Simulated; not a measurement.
# The hydrogen on a lattice site H_O in CaO (Fm-3m) at charge 0, part 2 of 2

Wanted: the geometry of H_O at charge 0 in CaO (Fm-3m), and the states that it brings. We take a cell of 54 host atoms with 1 O taken out and 1 H put in.

Plane-wave PAW DFT, r2SCAN; relaxation and single points of a defect supercell.

So far: Set-up; Relaxing the atoms, r2SCAN.

## Step 2: Relaxing the atoms, r2SCAN (continued)

Level of this step: plane-wave PAW DFT, r2SCAN; relaxation of all atoms of a defect supercell; PAW set soft_1.

Step by step:

| step | energy less that of the first step (eV) | largest force component (eV/Å) |
| --- | --- | --- |
| 1 | 0.0000 | 1.5123 |
| 2 | -0.7180 | 0.7262 |
| 3 | -0.9885 | 0.0833 |
| 4 | -0.9939 | 0.0464 |
| 5 | -0.9945 | 0.0329 |
| 6 | -0.9955 | 0.0044 |

The atoms that moved most (Å, from the sites as typed, ahead of the random displacement, the mean shift of all atoms taken out):

```
atom      dx      dy      dz  length
Ca47   0.005   0.092   0.005   0.093
Ca45  -0.092  -0.005  -0.005   0.093
Ca33  -0.005  -0.092  -0.005   0.092
Ca29  -0.005  -0.005  -0.092   0.092
Ca51   0.004   0.005   0.092   0.092
Ca35   0.092   0.005   0.005   0.092
 O40   0.020  -0.020   0.000   0.028
 O24   0.000  -0.020   0.020   0.028
```

The largest force component ends at 0.0044 eV/Å, within the tolerance of 0.02 eV/Å. The energy fell by 1.00 eV, counted from the randomly displaced start.

Neighbours of H28 at the end:

| atom | distance (Å) |
| --- | --- |
| Ca35 | 2.488 |
| Ca33 | 2.489 |
| Ca29 | 2.489 |
| Ca51 | 2.490 |
| Ca45 | 2.491 |
| Ca47 | 2.491 |
| O16 | 3.362 |
| O12 | 3.363 |
| O32 | 3.363 |
| O24 | 3.364 |
| O44 | 3.364 |
| O40 | 3.364 |
| O10 | 3.375 |
| O26 | 3.375 |
| O22 | 3.375 |
| O34 | 3.376 |

## Step 3: Levels and charges at this geometry

The relaxed structure is kept and the sampling changed to a 2×2×2 shifted mesh. This run also reports how far each state near the gap is spread, and the spin density at the nuclei.

The sampling is now a 2×2×2 shifted mesh.

q0_M1.point/input.yaml

```yaml
crystal:
  checkpoint: "../q0_M1.relax.run"
  host: checkpoint
basis:
  ecutwfc: 500
  xc_grid: 2
hamiltonian:
  xc: r2scan
  pseudopotentials: { kind: paw, paw: { folder: soft_1 } }
kpoints:
  mp_grid: { grid: [2, 2, 2], shift: [0.5, 0.5, 0.5] }
magnetization:
  spin_polarized: true
  initial_magnetization: 1
  spin_locking: { lock_magnetization: hard }
scf:
  occupations: { method: fermi_dirac, width: 0.01 }
  max_iter: 100
output:
  forces: true
  eigenvalues: true
  charged_corrections:
    epsilon: 3.85
    static_epsilon: 16.67
    defect_position: [0.5, 0.5, 0.5]
  eigenstates: { localisation: true }
  populations: true
  efg: {}
checkpoint:
  read: "../q0_M1.relax.run"
  write: "../q0_M1.point.run"
  compress: false
  write_wavefunctions: false
  write_every: 100000
```

The run is started by

```console
$ dft run input.yaml --threads 4 --pin off --max-ram 15073MiB --backend cpu --events-out ev --progress --plain --runs-dir out
```

Numbers of over 12 decimals in the logs are rounded to 6 here.

Output:

```text
[...]
crystal.checkpoint: the structure is that of <dir>, a `relax` run, at its step 6: its result, under r2scan at a charge of 0 e; 54 atoms read, 0 with a starting moment; crystal.structure_sha256 for this input is
[...]
Crystal: 54 atoms, lattice volume = 744.345 Å³
Basis set: ecut = 500 eV, 18883 PW (Γ), exchange–correlation on 150×150×150 points (8 copies of the dense FFT grid, shifted against one another)
Bands: 268, of which v1, the nominal top of the filled ones, is band 214 counted from 1 (213 counted from 0)
Symmetry: 1 space group operations
[...]
k-points: 4 of 8 (time reversal used)
[...]
Stability of the state it starts from, as read at its close in the collinear treatment: not read, because the mixer in use, unlike msr1, does not test its closes by its own steps (another_mixer); its run was given moments
Starting moments: Σ|m| = 1 μB on 54 of 54 sites; this step starts from the density that it was given
[...]
SCF iter  10: F=-64083.762796 eV  HF=-64083.762796 eV  |F-HF|=5.75e-9  |Δ(HF+E_count)|=   6.47e-9  Δρ=1.02e-6 (↑9.99e-7 ↓1.02e-6)  dr2=1.35e-8  dr2_τ=5.37e-10  dr2_m=9.13e-11  M=1.000 μB ∫|m|=1.129 μB  ethr=9.73e-12  ⟨swp⟩=3.0  Hψ=4210  notcnv=0
SCF 1 converged in 10 iterations: F = -64083.762796 eV  dr2 = 1.35e-8
[...]
this state was not tested for a lower state beside it, because the mixer in use, unlike msr1, does not test its closes by its own steps (another_mixer; see scf.mixing.algorithm and scf.lower_state_search)
SCF converged after 10 iterations
Magnetization: 1.0000 μB (214.0000 up, 213.0000 down)
Absolute magnetization: 1.1304 μB (∫|ρ↑−ρ↓|, with the PAW one-centre terms)
[...]
Per-site moments (μB) at R_I (Å): [(0.017646, 0.990980), (-0.000732869, 0.986587), (0.013899, 0.986704), [... 51 left out ...]
Free energy (F): -64083.762796 eV
[...]
Internal energy: -64083.760603 eV  (E = F + TS)
E sigma→0 (E₀):  -64083.761699 eV
Entropy (-TS):   -0.002193 eV (-0.041 meV/atom)
Fermi energy:    11.888662 (↑ 11.988035, ↓ 9.523391) eV
[...]
--- Forces (eV/Å), atoms counted from 1 ---
  atom   1  Ca    -0.00101449     0.00179886     0.00123284
  atom   2  O     -0.02028139    -0.02397287    -0.02360850
  [... 9 atoms left out ...]
  atom  12  O     -0.01552790     0.00217438     0.01492526
  [... 3 atoms left out ...]
  atom  16  O     -0.01648475     0.01636488     0.00030501
  [... 11 atoms left out ...]
  atom  28  H     -0.00114686     0.00185381     0.00071532
  atom  29  Ca     0.03920864     0.03961050    -0.04684929
  [... 2 atoms left out ...]
  atom  32  O     -0.00237994     0.01672420    -0.01486637
  atom  33  Ca     0.04000170    -0.04713598     0.03954475
  [... 1 atom left out ...]
  atom  35  Ca     0.05029870    -0.03883950    -0.04001261
  [... 9 atoms left out ...]
  atom  45  Ca    -0.04299984     0.03824775     0.03884021
  [... 1 atom left out ...]
  atom  47  Ca    -0.03796115     0.04258001    -0.03897337
  [... 3 atoms left out ...]
  atom  51  Ca    -0.03778421    -0.03782245     0.04539178
  [... 3 atoms left out ...]
  max |Σ_I F_I| component: 5.59e-2 eV/Å
--- PAW observables at the nuclei: V_zz in 10²¹ V/m², potentials from the cell's mean, atoms counted from 1 ---
  [... 22 lines on atoms farther from the defect left out ...]
  atom  12  O  V_zz =    +0.525179   η = 0.4458   by run symmetry: allowed
            electrostatic potential = -624.664210 V   contact ρ = 2155.204848 e/Å³   contact ρ_s (e/Å³): all electrons -0.010404, valence -0.015036
  [... 6 lines on atoms farther from the defect left out ...]
  atom  16  O  V_zz =    +0.525571   η = 0.4476   by run symmetry: allowed
[...]
atom  28  H  V_zz =    -0.010287   η = 0.0181   by run symmetry: allowed
[...]
atom  29  Ca V_zz =    +2.705386   η = 0.0152   by run symmetry: allowed
[...]
atom  32  O  V_zz =    +0.523423   η = 0.4418   by run symmetry: allowed
[...]
atom  33  Ca V_zz =    +2.694906   η = 0.0160   by run symmetry: allowed
[...]
atom  35  Ca V_zz =    +2.700577   η = 0.0160   by run symmetry: allowed
[...]
atom  45  Ca V_zz =    +2.711893   η = 0.0137   by run symmetry: allowed
[...]
atom  47  Ca V_zz =    +2.714624   η = 0.0144   by run symmetry: allowed
[...]
atom  51  Ca V_zz =    +2.705667   η = 0.0151   by run symmetry: allowed
[...]
--- Band table (eV; the first three rows and the last of 8) ---
[...]
[... further k-points left out ...]
--- Löwdin populations: 54 sites ---
  site symbol       q [e]    m [muB]
     0     Ca      8.3316     0.0013
     1      O      7.3668    -0.0017
  [... 9 atoms left out ...]
    11      O      7.3652    -0.0018
  [... 3 atoms left out ...]
    15      O      7.3652    -0.0018
  [... 11 atoms left out ...]
    27      H      1.6596    -0.0013
    28     Ca      8.3440     0.0025
  [... 2 atoms left out ...]
    31      O      7.3652    -0.0018
    32     Ca      8.3440     0.0025
  [... 1 atom left out ...]
    34     Ca      8.3441     0.0025
  [... 9 atoms left out ...]
    44     Ca      8.3439     0.0025
  [... 1 atom left out ...]
    46     Ca      8.3439     0.0025
  [... 3 atoms left out ...]
    50     Ca      8.3440     0.0025
  [... 3 atoms left out ...]
  spilling = 0.020452 (of n_electrons = 427.000000)
```

It took 4.1 min on 4 threads of Arm Neoverse V1, shared host; peak memory 5.3 GiB.

In the SCF lines HF is the Harris–Foulkes energy and dr2 the Hartree energy of the density residual, in eV; the loop may stop once dr2 is under the threshold and the program's other checks hold. Hψ counts applications of the Hamiltonian.

Under r2SCAN at a 2×2×2 shifted mesh the largest force component on this structure is 0.07 eV/Å.

States next to the filling edge at the first k-point, on the run's own zero (eigenstates.tsv). The participation number counts the atoms that a state is spread over, of 54; bands count from 0.

```
spin  band  energy (eV)  occupation  participation  largest share on  share
down   207        6.982        1.00           21.0                O4   0.09
down   208        6.983        1.00           21.0               O20   0.09
down   209        7.006        1.00           19.6               O20   0.08
down   210        7.122        1.00           25.5               O20   0.06
down   211        7.243        1.00           24.1               O20   0.06
down   212        7.243        1.00           24.1               O20   0.06
down   213       12.028        0.00           43.6               Ca1   0.04
down   214       12.058        0.00           46.0               Ca1   0.03
down   215       12.058        0.00           46.0              Ca15   0.03
down   216       12.501        0.00           40.2               H28   0.05
down   217       12.512        0.00           45.0              Ca31   0.03
  up   208        6.983        1.00           21.0               O20   0.09
  up   209        7.006        1.00           19.7               O20   0.08
  up   210        7.121        1.00           25.6               O20   0.06
  up   211        7.245        1.00           24.1               O20   0.06
  up   212        7.245        1.00           24.1               O20   0.06
  up   213       11.969        0.87           43.1               Ca1   0.04
  up   214       12.014        0.07           46.0               Ca1   0.03
  up   215       12.015        0.07           46.0               Ca1   0.03
  up   216       12.443        0.00           39.5               H28   0.05
  up   217       12.470        0.00           45.1              Ca27   0.03
  up   218       12.470        0.00           45.1              Ca11   0.03
```

Löwdin populations of the atoms near the centre, and their excess over far atoms of the same element, which can also hold differences between inequivalent host sites (the log counts sites from 0):

```csv
atom,distance from the centre (Å),electrons,excess
H28,0.00,1.660,-
Ca33,2.49,8.344,0.009
Ca35,2.49,8.344,0.009
Ca29,2.49,8.344,0.009
Ca51,2.49,8.344,0.009
Ca45,2.49,8.344,0.009
Ca47,2.49,8.344,0.009
O16,3.36,7.365,0.000
```

The atoms' spheres hold 0.35 of the 1 μB, none over 0.02 μB.

Isotropic hyperfine couplings from the contact spin densities (Fermi contact term with core polarisation, no dipolar part), the largest:

| atom | isotope | distance from the centre (Å) | contact spin density (e/Å³) | A (MHz) |
| --- | --- | --- | --- | --- |
| H28 | 1H | 0.00 | -0.00719 | -4.8 |
| Ca1 | 43Ca | 7.19 | -0.0386 | 1.7 |
| Ca23 | 43Ca | 5.36 | -0.0334 | 1.5 |
| Ca31 | 43Ca | 5.36 | -0.0335 | 1.5 |
| Ca15 | 43Ca | 5.36 | -0.0334 | 1.5 |
| Ca11 | 43Ca | 5.36 | -0.0333 | 1.5 |
| Ca39 | 43Ca | 5.36 | -0.0333 | 1.5 |
| Ca43 | 43Ca | 5.36 | -0.0333 | 1.5 |
| Ca13 | 43Ca | 5.36 | -0.0326 | 1.5 |
| Ca3 | 43Ca | 5.36 | -0.0326 | 1.5 |

From the caveats of place-levels on the r2SCAN run of this state at a 2×2×2 shifted mesh, each cut to its opening words:

- charge 0 (1 μB): a band-filling correction moves a carrier to the host's band edge, which changes its energy by -0.106 eV
- charge 0 (1 μB): its alignment with the host at atomic sites is doubtful: the cell is too small to show whether the defect's potential has decayed: take a larger one
- charge 0 (1 μB): its moments are held at its close (magnetization.spin_locking), by a field of 0.090 eV a Bohr magneton, and its energy and levels are of the state that this [...]
- charge 0 (1 μB): flagged: stability check not made

## Step 4: Outcome

```
charge                                                                 : 0
total moment                                                           : 1.00 μB, locked in the input
energy gained in the first finished relaxation of this state as set up : 1.00 eV, from the randomly displaced start
largest displacement from the ideal sites                              : 0.09 Å
neighbours of H28                                                      : Ca 2.49, Ca 2.49, Ca 2.49, Ca 2.49, Ca 2.49, Ca 2.49 Å
move of H28 off its site                                               : 0.00 Å
states at the filling edge                                             : filled in part
```

In words: At charge 0 the cell relaxes by 1.00 eV from its start (a figure that depends in part on that start) in its first finished relaxation; after the last one (r2SCAN) atoms stand up to 0.09 Å from the ideal sites. place-levels (r2SCAN) holds charge 0 at 1 μB, and puts (+1/0) at 4.23 eV (with band filling) and (0/−1) at 4.24 eV (with band filling) above the valence top, with a gap of 4.20 eV. The energy fell by 0.996 eV from the randomly displaced start; against the sites as typed, Ca47 ends farthest off, by 0.09 Å, once the mean shift is taken out. Under r2SCAN at a 2×2×2 shifted mesh, some levels at the filling edge are filled in part, under a smearing of 0.01 eV. Under r2SCAN at a 2×2×2 shifted mesh, the place-levels run that reads this state adds a band-filling term of -0.11 eV, which it does where it finds carriers beyond a band edge of the host. Under r2SCAN the spin or a carrier reads as spread out; as far as it is, those hyperfine couplings shrink as the cell grows and aren't those of a centre alone. What this leaves open: r2SCAN makes the gap too small and tends to spread out bound carriers.

[Logs are printed without paths, hosts, clocks, repeated set-up lines and the standing remarks that a program may print on its own settings, such as how far it seeks lower states.]

[Hosts, paths, dates, database ids (printed as entryN), source tags and the programs' standing remarks are cut or masked in the printed files.]

[A defect's name tells the site on which it was built; relaxed atoms can leave that site.]

[For some hosts the program warned that the k-mesh of the response run may be too coarse for force constants and the static dielectric constant; such warnings are not shown here.]
